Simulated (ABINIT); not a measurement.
**GeS (Pnma): G0W0 with and without spin-orbit coupling**

Aim: spinor G0W0 for GeS (Pnma) beside the scalar-relativistic result.

Calculated with ABINIT 10.8.3; PBE and many-body steps on it, plane waves.

**Experimental background.**

- Gap 1.78 eV: optical gap: neutral exciton X, direct transition at Gamma, polarized along armchair; exciton binding not added; photoluminescence and reflectance contrast; 5 K; bulk crystal (“Anisotropic Optical and Vibrational Properties of GeS”, 2021, pmc:8624986).

- Gap 1.778 eV: optical gap: free neutral exciton (X) energy extrapolated to 0 K, armchair polarized, from PL; temperature-dependent photoluminescence, O'Donnell fit; 0 K; bulk crystal (about 50 nm thick flake encapsulated in h-BN) (“Optical properties of orthorhombic germanium sulfide: Unveiling the Anisotropic Nature of Wannier Exciton”, 2023, arxiv:2305.00174).

This is a report of a sequence of runs, with most program output left out.

**1. The structure**

It takes space group Pnma (No. 62, orthorhombic). Conventional cell: a = 10.481 Å, b = 3.646 Å, c = 4.299 Å, α = 90.00°, β = 90.00°, γ = 90.00°. Ge has 3 S at 2.44 to 2.45 Å nearest. Nearest to S lie 3 Ge at 2.44 to 2.45 Å. Farther neighbours and most contacts between anions are not listed.

The cell and positions come from the Crystallography Open Database and are kept as given unless a step says otherwise.

**2. Empty states on the mesh, 1×2×2 mesh, 148 bands**

This step: ABINIT 10.8.3; DFT, PBE, plane waves, norm-conserving pseudopotentials.

The sums over transitions need many empty states on a uniform mesh; this step solves for them.

Contents of run.abi:

```
acell 3*1.0 Angstrom
rprim 
  10.481000000000 0.000000000000 0.000000000000
  0.000000000000 3.646000000000 0.000000000000
  0.000000000000 0.000000000000 4.299000000000
ntypat 2
znucl 32 16
natom 8
typat 1 1 1 1 2 2 2 2
xred 
  0.122100000000 0.250000000000 0.127700000000
  0.377900000000 0.750000000000 0.627700000000
  0.622100000000 0.250000000000 0.372300000000
  0.877900000000 0.750000000000 0.872300000000
  0.849500000000 0.250000000000 0.502300000000
  0.650500000000 0.750000000000 0.002300000000
  0.349500000000 0.250000000000 0.997700000000
  0.150500000000 0.750000000000 0.497700000000
pp_dirpath "pseudos"
pseudos "Ge.upf, S.upf"
ecut 56
ngkpt 1 2 2
nshiftk 1
shiftk 0 0 0
kptopt 1
chksymbreak 0
iscf -2
irdden 1
istwfk *1
nband 148
nbdbuf 12
tolwfr 1e-09
nstep 60
prtvol 0
indata_prefix "in"
outdata_prefix "out"
tmpdata_prefix "tmp"
```

Started as:

```
> OMP_NUM_THREADS=4 mpirun -n 4 abinit run.abi > log
```

The job ended after 77 s (4 MPI ranks of Arm Neoverse V2, shared host; peak memory 0.61 GiB).

This step gave:

```
gap                                                           : 1.131 eV
k of the valence top                                          : 0, 0, 0
k of the conduction bottom                                    : 0, 0, 0
least direct gap                                              : 1.131 eV
k points computed                                             : 4
lowest point of the top converged band, above the valence top : 27.80 eV
```

On this mesh the gap is 1.131 eV.

The density comes from a self-consistent run that is not shown.

**3. Screening, 1×2×2 mesh, 136 bands, screening to 98 eV**

The RPA dielectric matrix is built and inverted for each q.

This step: RPA screening on PBE, plane waves, norm-conserving pseudopotentials.

Edit run.abi of step 2 so:

```diff
@@ -26,10 +26,11 @@
 chksymbreak 0
-iscf -2
-irdden 1
 istwfk *1
-nband 148
-nbdbuf 12
-tolwfr 1e-09
-nstep 60
-prtvol 0
+occopt 1
+irdwfk 1
+optdriver 3
+nband 136
+ecuteps 3.6
+inclvkb 0
+awtr 1
+symchi 1
 indata_prefix "in"
```

Started as:

```
> OMP_NUM_THREADS=1 mpirun -n 16 abinit run.abi > log
```

It took 13 s on 16 MPI ranks; peak memory 8.5 GiB; 3.3 min of CPU time.

Numbers from this step:

```yaml
eps_infinity_with_local_fields_on_this_mesh_along_the_program_s_q_direction: 15.12
the_same_without_local_fields: 17.82
plasma_frequency: 30.66 eV
plane_waves_in_the_screening_matrix: 363
```

Local fields lower ε∞ by 15 %. On a Γ-centred mesh this coarse the value itself is usually too large, while a short band sum pulls it down.

**4. Scalar-relativistic**

The self-energy is evaluated for the states that the input lists, and the levels follow from it, in one-shot runs by the linearised quasiparticle equation.

This step: G0W0 on PBE, plane waves, norm-conserving pseudopotentials.

Edit run.abi of step 3 so:

```diff
@@ -29,8 +29,15 @@
 irdwfk 1
-optdriver 3
+optdriver 4
 nband 136
+gwcalctyp 0
+ecutsigx 56
+symsigma 1
+nkptgw 1
+kptgw 
+  0.0000000000 0.0000000000 0.0000000000
+bdgw 
+  55 58
 ecuteps 3.6
-inclvkb 0
-awtr 1
-symchi 1
+irdscr 1
+ppmodel 1
 indata_prefix "in"
```

Wall time 6.3 s (16 MPI ranks); peak memory 3.5 GiB; 97 s of CPU time.

This step gave:

* G0W0 gap on the points computed: 1.578 eV
* starting gap on the mesh: 1.131 eV
* k of the valence top: 0, 0, 0
* k of the conduction bottom: 0, 0, 0
* Z at the valence top: 0.777
* Z at the conduction bottom: 0.799
* least direct G0W0 gap on the computed points: 1.578 eV

The gap on the mesh goes from 1.13 eV to 1.58 eV, a correction of +0.45 eV.

**5. Empty states on the mesh, 1×2×2 mesh, 298 bands**

This step: DFT, PBE with spin-orbit coupling, plane waves, norm-conserving pseudopotentials.

Edit run.abi of step 4 so:

```diff
@@ -21,2 +21,3 @@
 ecut 56
+nspinor 2
 ngkpt 1 2 2
@@ -26,18 +27,10 @@
 chksymbreak 0
+iscf -2
+irdden 1
 istwfk *1
-occopt 1
-irdwfk 1
-optdriver 4
-nband 136
-gwcalctyp 0
-ecutsigx 56
-symsigma 1
-nkptgw 1
-kptgw 
-  0.0000000000 0.0000000000 0.0000000000
-bdgw 
-  55 58
-ecuteps 3.6
-irdscr 1
-ppmodel 1
+nband 298
+nbdbuf 26
+tolwfr 1e-09
+nstep 60
+prtvol 0
 indata_prefix "in"
```

Started as:

```
> OMP_NUM_THREADS=4 mpirun -n 4 abinit run.abi > log
```

Run time: 9 min. Hardware: 4 MPI ranks; peak memory 1.4 GiB; 69 min of CPU time.

This step gave:

* gap: 1.125 eV
* k of the valence top: 0, 0, 0
* k of the conduction bottom: 0, 0, 0
* least direct gap: 1.125 eV
* k points computed: 4
* lowest point of the top converged band, above the valence top: 27.79 eV

On this mesh the gap is 1.125 eV.

The density comes from a self-consistent run that is not shown, made with spin-orbit coupling and fully relativistic files.

**6. Screening, 1×2×2 mesh, 272 bands, screening to 98 eV**

This step: RPA screening on PBE with spin-orbit coupling, plane waves, norm-conserving pseudopotentials.

Edit run.abi of step 5 so:

```diff
@@ -27,10 +27,11 @@
 chksymbreak 0
-iscf -2
-irdden 1
 istwfk *1
-nband 298
-nbdbuf 26
-tolwfr 1e-09
-nstep 60
-prtvol 0
+occopt 1
+irdwfk 1
+optdriver 3
+nband 272
+ecuteps 3.6
+inclvkb 0
+awtr 1
+symchi 1
 indata_prefix "in"
@@ -38 +39,2 @@
 tmpdata_prefix "tmp"
+gwmem 10
```

Started as:

```
> OMP_NUM_THREADS=1 mpirun -n 16 abinit run.abi > log
```

Elapsed: 2 min, on 16 MPI ranks; peak memory 7.6 GiB.

Numbers from this step:

```
ε∞ with local fields, on this mesh, along the program's q direction : 15.16
the same without local fields                                       : 17.86
plasma frequency                                                    : 30.66 eV
plane waves in the screening matrix                                 : 363
```

**7. With spin-orbit coupling**

This step: G0W0 on PBE with spin-orbit coupling, plane waves, norm-conserving pseudopotentials.

Edit run.abi of step 6 so:

```diff
@@ -30,8 +30,15 @@
 irdwfk 1
-optdriver 3
+optdriver 4
 nband 272
+gwcalctyp 0
+ecutsigx 56
+symsigma 0
+nkptgw 1
+kptgw 
+  0.0000000000 0.0000000000 0.0000000000
+bdgw 
+  109 116
 ecuteps 3.6
-inclvkb 0
-awtr 1
-symchi 1
+irdscr 1
+ppmodel 1
 indata_prefix "in"
```

The job ended after 23 s (16 MPI ranks; peak memory 5.8 GiB).

This step gave:

```
G0W0 gap on the points computed              : 1.573 eV
starting gap on the mesh                     : 1.125 eV
k of the valence top                         : 0, 0, 0
k of the conduction bottom                   : 0, 0, 0
Z at the valence top                         : 0.777
Z at the conduction bottom                   : 0.799
least direct G0W0 gap on the computed points : 1.573 eV
```

Against G0W0 in ABINIT (1×2×2 mesh, 136 bands, screening to 98 eV, Godby-Needs plasmon pole), the gap moves by −0.005 eV.

**8. Side by side**

Times are wall times on 16 MPI ranks of Arm Neoverse V2, shared host, good to a factor of about two. A run's time includes the screening step that it read.

| run | mesh | bands | screening cutoff (eV) | DFT gap (eV) | gap on the mesh (eV) | direct (eV) | ε∞ used | time |
| --- | --- | --- | --- | --- | --- | --- | --- | --- |
| scalar-relativistic | 1×2×2 | 136 | 98 | 1.131 | 1.578 | 1.578 | 15.12 | 19 s |
| with spin-orbit coupling | 1×2×2 | 272 | 98 | 1.125 | 1.573 | 1.573 | 15.16 | 2.4 min |

**9. Summary of results**

```
scalar-relativistic      : 1.578 eV
with spin-orbit coupling : 1.573 eV
known limits             : not at the basis limit; screening head approximate; no spin-orbit coupling in some runs; coarse k mesh
```

In words: With spin-orbit coupling: −0.005 eV against scalar-relativistic, −0.005 eV of it in the start. Against experiment, by with spin-orbit coupling: the direct gap of 1.57 eV lies −0.21 eV from the measured 1.78 eV (exciton, 5 K, 2021); the direct gap of 1.57 eV lies −0.21 eV from the measured 1.778 eV (exciton, 0 K, encapsulated, 2023). An exciton line or allowed optical edge lies below the quasiparticle gap by the binding energy; a forbidden edge can push the onset above it. These are gaps on the mesh, at modest bands and cutoff. The calculation has static nuclei and no excitons; a measured gap holds zero-point and thermal motion, which mostly lowers it. Bands and cutoff are finite, so the gap is not at the basis limit. The miss can reach some tenths of an eV and take either sign; the mesh is an error of its own. In the G0W0 runs levels were corrected at 1 k point alone, so a gap called «on the mesh» is the least over those, and an edge elsewhere would be missed. The 1×2×2 mesh is coarse for this cell, which bears on the long-range parts of exchange and screening. The long-wavelength limit of the screening leaves out the non-local commutator, which shifts ε∞.

[Paths, hosts, dates, memory and timing lines, banners, echoed tables and standing remarks are left out of the program output.]

[Logs are printed without paths, hosts, clocks, repeated set-up lines and the standing remarks that a program may print on its own settings, such as how far it seeks lower states.]

[Runs of the session that timed out or met a known fault of the program may be left out.]

[Hosts, paths, dates, database ids (printed as entryN), source tags and the programs' standing remarks are cut or masked in the printed files.]

[G0W0 gaps are taken among the corrected bands and points alone; a level outside them can change the order at an edge.]

[Where the unnamed code stands beside ABINIT at settings called matched, ABINIT's density can come from a denser mesh and the files from another edition; pairs whose starting gaps differed by over 0.03 eV were left out, so agreement reads better than it is.]
